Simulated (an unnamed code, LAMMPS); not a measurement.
# Ionic liquid ethylammonium Br- at 530 K (144 atoms): cost and accuracy of settings

One fixed geometry of ionic liquid ethylammonium Br- at 530 K (144 atoms) is solved on a ladder of settings. A setting counts as converged where the r.m.s. difference of forces stays under 1 % of the r.m.s. force.

Main program and level: unnamed code; Kohn-Sham DFT, PBE+D3(BJ), PAW (set soft_2), plane waves.

## Step 1: Set-up

The cell holds 144 atoms: 24 C, 12 N, 96 H and 12 Br. Its edges and angles: a = 12.039 Å, b = 12.039 Å, c = 12.039 Å, α = 90.0°, β = 90.0°, γ = 90.0°. 12 ethylammonium, 12 Br- placed at random, at 1.44 g/cm³; overlaps pushed apart, then 10 ps at 700 K with Joung-Cheatham ions (J. Phys. Chem. B 112, 9020 (2008)); MMFF94 bonds, angles, torsions, charges and radii (Halgren, J. Comput. Chem. 17, 490 (1996)) in harmonic and 12-6 forms; charges of ions scaled by 0.8. Snapshot after 30 ps at 530 K and fixed volume.

Before any run, some limits are plain. The network of contacts between molecules at the start is that of the classical potential that made the cell, and needn't be the one that DFT or experiment would give. The density was typed from a rule of thumb and may lie off the real one at this temperature. The Brillouin zone is sampled at Γ only, in a cell whose shortest periodic width is 12 Å.

## Step 2: The classical run that made the cell

A classical potential supplies the starting structure, since it reaches far longer times than DFT.

This step: classical MD, Joung-Cheatham ions (J. Phys. Chem. B 112, 9020 (2008)); MMFF94 bonds, angles, torsions, charges and radii (Halgren, J. Comput. Chem. 17, 490 (1996)) in harmonic and 12-6 forms; charges of ions scaled by 0.8 (LAMMPS 22 Jul 2025 - Update 4).

in.lmp reads:

```
# ionic liquid ethylammonium Br-
units real
atom_style full
boundary p p p
bond_style harmonic
angle_style harmonic
dihedral_style opls
improper_style harmonic
special_bonds lj 0 0 0.5 coul 0 0 0.75
read_data data.lmp
neigh_modify delay 0 every 1 check yes one 4000
comm_modify cutoff 12.0
timestep 0.5
thermo_style custom step time temp pe press density
thermo_modify norm yes
# push overlapping molecules apart
pair_style soft 2.6
pair_coeff * * 0.0
variable a equal ramp(1,60)
fix ad all adapt 1 pair soft a * * v_a
velocity all create 700 387576 mom yes dist gaussian
fix lim all nve/limit 0.03
fix lan all langevin 700 700 50 387577 zero yes
thermo 1000
run 3000 post no
unfix ad
pair_style lj/cut/coul/long 9.0
pair_modify mix arithmetic tail yes
pair_coeff 1 1 0.0678 3.3680   # C
pair_coeff 2 2 0.0721 3.3270   # N
pair_coeff 3 3 0.0216 2.5400   # H
pair_coeff 4 4 0.0100 1.2000   # H
pair_coeff 5 5 0.0270 4.9017   # Br
kspace_style pppm 1.0e-4
# [... 17 lines left out ...]
compute msd all msd com yes
thermo 7500
fix md all nvt temp 530 530 100
run 30000 post no
print "== T530: mean square displacement over the hold $(c_msd[4]:%.2f) A^2"
unfix md
uncompute msd
write_dump all custom T530.dump id type xs ys zs modify sort id
```

Launch:

```
lmp -in in.lmp -log none -nocite
```

Numbers of over 12 decimals in the logs are rounded to 6 here.

Log:

```text
LAMMPS (22 Jul 2025 - Update 4)
Reading data file ...
  orthogonal box = (0 0 0) to (12.03862 12.03862 12.03862)
  144 atoms
  orthogonal box = (0 0 0) to (12.03862 12.03862 12.03862)
  120 bonds
  216 angles
  216 dihedrals
   Step          Time           Temp          PotEng         Press         Density
         0   0              700           -0.15417696     7137.1439      1.4389987
      1000   500            642.1078       1.2903397      7323.7146      1.4389987
      2000   1000           546.06497      1.4164573      12250.35       1.4389987
      3000   1500           535.28164      1.4851181      16326.807      1.4389987
PPPM initialization ...
  G vector (1/distance) = 0.30661712
  grid = 8 8 8
  estimated relative force accuracy = 1.8426396e-05
   Step          Time           Temp          PotEng         Press         Density
[... 14 lines left out ...]
      2000   1000           593.28164     -6.2890539      12242.001      1.4389987
   Step          Time           Temp          PotEng         Press         Density
      2000   1000           593.28164     -6.2890539      12242.001      1.4389987
[... 5 lines left out ...]
   Step          Time           Temp          PotEng         Press         Density
[... 4 lines left out ...]
   Step          Time           Temp          PotEng         Press         Density
[... 2 lines left out ...]
     30000   29000          533.94471     -6.3050822      1050.2945      1.4389987
     37500   36500          545.74839     -6.4364331      3123.724       1.4389987
     45000   44000          489.30139     -6.1742463      4825.9748      1.4389987
     47000   46000          526.90795     -6.0281606      12314.748      1.4389987
== T530: mean square displacement over the hold 9.29 A^2
```

The input also reads data.lmp (atoms, bonds and types; not printed here).

## Step 3: Plane-wave single point

This run is the reference for what follows, at a cutoff of 420 eV.

input.yaml reads:

```yaml
crystal:
  lattice:
    - [12.03862, 0.0, 0.0]
    - [0.0, 12.03862, 0.0]
    - [0.0, 0.0, 12.03862]
  atoms:
    - { symbol: C, position: [0.54048, 0.98302, 0.83806] }
    - { symbol: C, position: [0.62062, 0.0793, 0.86666] }
    - { symbol: "N", position: [0.69656, 0.08879, 0.77896] }
    - { symbol: H, position: [0.4756, 0.99025, 0.89478] }
    - { symbol: H, position: [0.57237, 0.89976, 0.85455] }
    - { symbol: H, position: [0.52283, 0.00123, 0.74614] }
    - { symbol: H, position: [0.67553, 0.06156, 0.94396] }
    - { symbol: H, position: [0.58207, 0.16637, 0.87893] }
    - { symbol: H, position: [0.76485, 0.13262, 0.78593] }
    - { symbol: H, position: [0.71652, 0.01224, 0.7525] }
    - { symbol: H, position: [0.6444, 0.12201, 0.71696] }
    - { symbol: C, position: [0.34395, 0.41779, 0.90672] }
    - { symbol: C, position: [0.44595, 0.37977, 0.83697] }
    - { symbol: "N", position: [0.42109, 0.41359, 0.71989] }
    - { symbol: H, position: [0.33823, 0.36283, 0.9806] }
    - { symbol: H, position: [0.26035, 0.40346, 0.86286] }
    - { symbol: H, position: [0.35573, 0.50502, 0.93766] }
    - { symbol: H, position: [0.44971, 0.28924, 0.83015] }
    - { symbol: H, position: [0.52733, 0.42282, 0.85163] }
    - { symbol: H, position: [0.48258, 0.38702, 0.66124] }
    - { symbol: H, position: [0.34426, 0.40793, 0.68316] }
    - { symbol: H, position: [0.42831, 0.49414, 0.73538] }
    - { symbol: C, position: [0.28012, 0.37203, 0.23859] }
    - { symbol: C, position: [0.28448, 0.2725, 0.31184] }
    - { symbol: "N", position: [0.31267, 0.17512, 0.2472] }
    - { symbol: H, position: [0.21173, 0.36815, 0.18412] }
    - { symbol: H, position: [0.36418, 0.3697, 0.1964] }
    - { symbol: H, position: [0.28249, 0.436, 0.30095] }
    - { symbol: H, position: [0.19515, 0.24754, 0.34153] }
    - { symbol: H, position: [0.34679, 0.29507, 0.37569] }
    - { symbol: H, position: [0.3916, 0.16426, 0.22814] }
    - { symbol: H, position: [0.27937, 0.10434, 0.27057] }
    [... 106 atom lines left out ...]
    - { symbol: Br, position: [0.81319, 0.8589, 0.13252] }
    - { symbol: Br, position: [0.79107, 0.40011, 0.79753] }
    - { symbol: Br, position: [0.68036, 0.91967, 0.55346] }
    - { symbol: Br, position: [0.64579, 0.54939, 0.48229] }
    - { symbol: Br, position: [0.45259, 0.70151, 0.75491] }
    - { symbol: Br, position: [0.19127, 0.40564, 0.58989] }
kpoints:
  mp_grid: { grid: [1, 1, 1] }
hamiltonian:
  xc: pbe
  dispersion: d3bj
scf:
  occupations: { method: gaussian, width: 0.025 }
output:
  forces: true
  stress: true
  populations: true
  dos:
    method: { smearing: { sigma: 0.15 } }
    de: 0.1
    projected: { site_lists: { Br: [Br], C: [C], H: [H], "N": ["N"] } }
  eigenvalues: true
  write_density: true
  write_potential: true
  volumetric_format: npy
```

Launch:

```
dft run input.yaml --threads 8 --pin off --max-ram 15872MiB --backend cpu --events-out ev --progress --plain --runs-dir out
```

Log:

```text
Engine: dft, aarch64-unknown-linux-gnu
Pseudopotentials: kind: paw
Pseudopotential: C, paw, valence charge 4, recommended cutoff 420 eV (normal), C.paw
Pseudopotential: N, paw, valence charge 5, recommended cutoff 420 eV (normal), N.paw
Pseudopotential: H, paw, valence charge 1, recommended cutoff 420 eV (normal), H.paw
Pseudopotential: Br, paw, valence charge 7, recommended cutoff 420 eV (normal), Br.paw
[... 5 lines on functional and potentials left out ...]
Crystal: 144 atoms, lattice volume = 1744.738 Å³
Basis set: ecut = 420 eV, 34049 PW (Γ), exchange–correlation on 162×162×162 points (8 copies of the dense FFT grid, shifted against one another)
Bands: 312, of which v1, the nominal top of the filled ones, is band 168 counted from 1 (167 counted from 0)
Symmetry: 1 space group operations
Space group: P1 (ITA 1), of the structure as read, at distance tolerance 1.2e-4 Å
k-points: 1
[... 9 lines on functional and potentials left out ...]
Initial density: superposition of atomic densities (neutral atoms: chi_scale 0, normalization atom), corrected by the library's trained network
Initial wavefunctions: pseudopotential atomic-orbital guess
Functional: x = pbe(κ = 0.804, μ = 0.219515), c = pbe(β = 0.066725)
SCF iter   1: F=—  HF=-45592.842325 eV  |F-HF|=—  |Δ(HF+E_count)|=         —  Δρ=3.62e-3  dr2=4.53e-1  ethr=1.77e-3  ⟨swp⟩=6.0  Hψ=1513  notcnv=0  defer=81
preconditioner: auto → Resta (q_TF=auto, 2.073 Å⁻¹)  ε∞=2.2  [insulator: Δε(μ)=3.620 eV  Ē_g=14.240 eV  σ=0.025 eV  W_gap=1.00  n_scr=250 (ndim 8)  ℏωp=15.7 eV  f_vac=0.165  D(μ)=0.00/eV (n_scr^D=0)  ε∞_Penn≈2.2]
SCF iter   2: F=—  HF=-45592.716739 eV  |F-HF|=—  |Δ(HF+E_count)|=   1.26e-1  Δρ=1.79e-3  dr2=7.62e-2  ethr=1.35e-4  ⟨swp⟩=2.0  Hψ=481  notcnv=0  defer=140
SCF iter   3: F=—  HF=-45592.700692 eV  |F-HF|=—  |Δ(HF+E_count)|=   1.60e-2  Δρ=6.31e-4  dr2=1.17e-2  ethr=2.27e-5  ⟨swp⟩=2.0  Hψ=334  notcnv=0  defer=140
SCF iter   4: F=—  HF=-45592.699851 eV  |F-HF|=—  |Δ(HF+E_count)|=   8.41e-4  Δρ=2.22e-4  dr2=1.04e-3  ethr=3.47e-6  ⟨swp⟩=2.0  Hψ=344  notcnv=0  defer=140
SCF iter   5: F=—  HF=-45592.700060 eV  |F-HF|=—  |Δ(HF+E_count)|=   2.09e-4  Δρ=6.92e-5  dr2=9.47e-5  ethr=3.08e-7  ⟨swp⟩=2.0  Hψ=337  notcnv=0  defer=140
SCF iter   6: F=—  HF=-45592.702069 eV  |F-HF|=—  |Δ(HF+E_count)|=   2.01e-3  Δρ=2.56e-5  dr2=1.04e-5  ethr=2.82e-8  ⟨swp⟩=2.0  Hψ=479  notcnv=0  defer=140
SCF iter   7: F=—  HF=-45592.702072 eV  |F-HF|=—  |Δ(HF+E_count)|=   3.41e-6  Δρ=7.98e-6  dr2=9.74e-7  ethr=3.08e-9  ⟨swp⟩=2.0  Hψ=339  notcnv=0  defer=140
SCF iter   8: F=—  HF=-45592.702073 eV  |F-HF|=—  |Δ(HF+E_count)|=   8.56e-7  Δρ=2.33e-6  dr2=1.08e-7  ethr=2.90e-10  ⟨swp⟩=2.0  Hψ=339  notcnv=0  defer=140
SCF iter   9: F=-45592.702073 eV  HF=-45592.702073 eV  |F-HF|=5.56e-9  |Δ(HF+E_count)|=   5.74e-8  Δρ=6.93e-7  dr2=9.29e-9  ethr=2.98e-11  ⟨swp⟩=23.0  Hψ=2971  notcnv=0
SCF 1 converged in 9 iterations: F = -45592.702073 eV  dr2 = 9.29e-9
  greatest PAW one-centre occupation: 0.913 electrons in one spin orbital (limit 2), on the Br atom at site 138 (counted from 0), in its partial waves of l = 0
WARN: The input density's exchange-correlation potential varies sharply where the density is thin. Do not read a vacuum level from v_tot or v_xc, or from such a field of the output density. On a cell that repeats whose density bears no net charge and no dipole along the vacuum's axis use v_es (v_loc + v_h of the components); [...]
SCF converged after 9 iterations
Free energy (F): -45592.702073 eV
Harris-Foulkes:  -45592.702073 eV  (|F-HF|=5.56e-9)
Internal energy: -45592.702073 eV  (E = F + TS)
E sigma→0 (E₀):  -45592.702073 eV
Fermi energy:    1.495645 eV
--- Per-component energies (eV) ---
  E_band       = -2608.627784
  E_kinetic    = 6738.961539
  E_local      = -19059.397103  (includes V_loc(G=0)·N_el)
  E_nonlocal   = 2212.674141
  E_hartree    = 6405.823739
  E_xc         = -5910.187812
  E_vxc        = -4696.453256  (∫ρ·V_xc dr)
  E_paw        = -30939.756745  (= ΣΔE_a)
  E_vpaw       = -615.935470  (= ΣTr[D̂ρ^β])
  E_aug_tail   = -0.127483  (compensation charges beyond the density's cutoff)
  E_ewald      = -5033.234254
  E_disp       = -7.458095  (pairwise vdW)
  E_smearing   = -0.000000  (= −TS)
  E_closure    = 0.000000  (closes the sum)
  Σ components = -45592.702073   (vs F -45592.702073, Δ=0.00e0)
--- Forces (eV/Å), atoms counted from 1 ---
  atom   1  C      1.57720409     1.62796285    -1.43484433
  atom   2  C     -0.24180657     0.23792382     4.56904109
  atom   3  N     -1.48893685     0.02982599    -3.17403298
  atom   4  H     -2.16106448     0.31396548     0.70255232
  atom   5  H      0.52753119    -0.03217193    -0.52059515
  atom   6  H     -0.50723654    -0.98352264     1.38197540
  atom   7  H     -1.39903202     0.23761885    -0.88351626
  atom   8  H      0.30077332    -1.67950133     0.04067765
  atom   9  H      1.63884572     1.50551140     0.41559021
  atom  10  H      0.61482466    -1.05518348    -0.87695330
  atom  11  H      1.03455642     0.03868276    -0.71168366
  atom  12  C     -0.00328468    -0.36374527     0.63288974
  atom  13  C     -1.43038234    -0.51053746    -0.66188659
  atom  14  N      2.09505688    -0.18318954    -0.70451189
[...]
atom 143  Br    -0.14939275    -0.26288362    -0.08827835
  atom 144  Br    -0.18746490     0.13922324    -0.21449045
  max |Σ_I F_I| component: 4.07e-5 eV/Å
--- Stress (GPa, compression-positive) ---
        2.086463      -0.213121       0.742853
       -0.213122       2.008040      -0.133473
        0.742853      -0.133473       1.534702
  P = ⅓ Tr σ = 1.8764 GPa (18.764 kbar)
--- Band table (eV) ---
  k-point 0: bands = ["-21.1357", "-21.1300", "-20.9893", "-20.5832", [... 296 levels ...], "9.9032", "9.9182", "10.0207", "10.0492", "10.0744", "10.0911", "10.1210", "10.1919", "10.2053", "10.2519", "10.3103", "10.3307"]
--- Löwdin populations: 144 sites ---
  site symbol       q [e]
     0      C      4.4683
     1      C      4.1307
     2      N      5.3190
[...]
143     Br      7.6535
  spilling = 0.012754 (of n_electrons = 336.000000)
```

The job ended after 9.7 s (8 threads of Arm Neoverse V2, shared host; peak memory 1.9 GiB).

In the SCF lines HF is the Harris–Foulkes energy and dr2 the Hartree energy of the density residual, in eV; the loop may stop once dr2 is under the threshold and the program's other checks hold. Hψ counts applications of the Hamiltonian.

The program notes that the exchange-correlation potential is rough where the density is thin.

Read from the output:

```
free energy                                      : -45592.7021 eV
free energy per atom                             : -316.6160 eV/atom
SCF cycles                                       : 9
pressure                                         : 1.876 GPa
r.m.s. force component                           : 1.223 eV/Å
longest force                                    : 6.798 eV/Å
Fermi energy                                     : 1.496 eV
gap (highest filled to lowest empty level) : 3.436 eV
spilling of the projection                       : 0.01275
```

The r.m.s. force component of 1.2 eV/Å and the pressure of 1.9 GPa set the scale for the differences below.

## Step 4: Cutoff 250 eV

A lower cutoff means fewer plane waves; the question is what that does to the forces. It goes from 420 to 250 eV.

input.yaml, the sections that differ from step 3:

```yaml
output:
  forces: true
  stress: true
  populations: true
  dos:
    method: { smearing: { sigma: 0.08 } }
    de: 0.1
    projected: { site_lists: { Br: [Br], C: [C], H: [H], "N": ["N"] } }
  eigenvalues: true
basis:
  ecutwfc: "250 eV"
# crystal, kpoints, hamiltonian, scf: as in step 3
```

Log:

```text
Warning: basis.ecutwfc = 250 eV is below the records' recommended 420 eV, and the density's cutoff is lower with it unless basis.ecutrho_ratio is high enough to keep the records' density cutoff: compare with a run at a higher cutoff
[...]
Crystal: 144 atoms, lattice volume = 1744.738 Å³
Basis set: ecut = 250 eV, 15515 PW (Γ), exchange–correlation on 128×128×128 points (8 copies of the dense FFT grid, shifted against one another)
Bands: 312, of which v1, the nominal top of the filled ones, is band 168 counted from 1 (167 counted from 0)
Symmetry: 1 space group operations
[...]
k-points: 1
[...]
SCF iter   1: F=—  HF=-45556.639546 eV  |F-HF|=—  |Δ(HF+E_count)|=         —  Δρ=1.70e-2  dr2=2.14e0  ethr=1.77e-3  ⟨swp⟩=6.0  Hψ=1501  notcnv=0  defer=76
[...]
SCF iter   9: F=-45556.495435 eV  HF=-45556.495435 eV  |F-HF|=3.63e-9  |Δ(HF+E_count)|=   2.06e-7  Δρ=1.45e-6  dr2=4.02e-8  ethr=2.98e-11  ⟨swp⟩=18.0  Hψ=2243  notcnv=0
SCF 1 converged in 9 iterations: F = -45556.495435 eV  dr2 = 4.02e-8
[...]
SCF converged after 9 iterations
Free energy (F): -45556.495435 eV
[...]
Internal energy: -45556.495435 eV  (E = F + TS)
E sigma→0 (E₀):  -45556.495435 eV
Fermi energy:    1.493117 eV
[...]
--- Forces (eV/Å), atoms counted from 1 ---
  atom   1  C      1.29827662     1.37718907    -1.36611837
  atom   2  C     -0.57280634     0.30536916     5.03629285
  atom   3  N     -0.69624349     0.09381926    -3.85437255
  atom   4  H     -2.20209696     0.32128172     0.74390796
  atom   5  H      0.58609844    -0.18676029    -0.49100600
  atom   6  H     -0.55622611    -0.93381092     1.14057447
  atom   7  H     -1.22945544     0.19050612    -0.66485027
  atom   8  H      0.20370811    -1.43370723     0.06764962
  atom   9  H      1.43432369     1.37385715     0.39203241
  atom  10  H      0.56505515    -0.88066406    -0.81191739
  atom  11  H      1.05555106     0.01846255    -0.69432166
  atom  12  C     -0.13853522    -0.27473237     0.76960908
  atom  13  C     -1.15784914    -0.75917755    -0.25633835
  atom  14  N      1.87137958     0.23537437    -1.31861232
[...]
atom 143  Br    -0.15043137    -0.25316484    -0.08639099
  atom 144  Br    -0.17009147     0.14580975    -0.21548644
  max |Σ_I F_I| component: 1.06e-4 eV/Å
--- Stress (GPa, compression-positive) ---
        2.936029      -0.218837       0.778526
       -0.218837       2.737764      -0.176197
        0.778526      -0.176197       2.428370
  P = ⅓ Tr σ = 2.7007 GPa (27.007 kbar)
--- Band table (eV) ---
[...]
--- Löwdin populations: 144 sites ---
  site symbol       q [e]
     0      C      4.4712
     1      C      4.1272
     2      N      5.3348
[...]
143     Br      7.6516
  spilling = 0.012691 (of n_electrons = 336.000000)
```

The job ended after 5.1 s (8 threads; peak memory 1.1 GiB; 36 s of CPU time).

The program notes that the cutoff lies under the one recommended for these potentials.

Forces differ from the reference by 206 meV/Å r.m.s., 17 % of their size, far over a tolerance of 1 %; the energy by +251 meV/atom, the pressure by +0.82 GPa and the gap by -0.018 eV. The setting is coarser than the default on purpose.

(Continued in part 2 of 2.)

[Logs are printed without paths, hosts, clocks, repeated set-up lines and the standing remarks that a program may print on its own settings, such as how far it seeks lower states.]

[Hosts, paths, dates, database ids (printed as entryN), source tags and the programs' standing remarks are cut or masked in the printed files.]

[The MMFF94 radii named for the starting cell were scaled by 0.96; in molecules described by MMFF94, hydrogen bound to N, O or S took a small fixed 12-6 site in their place.]
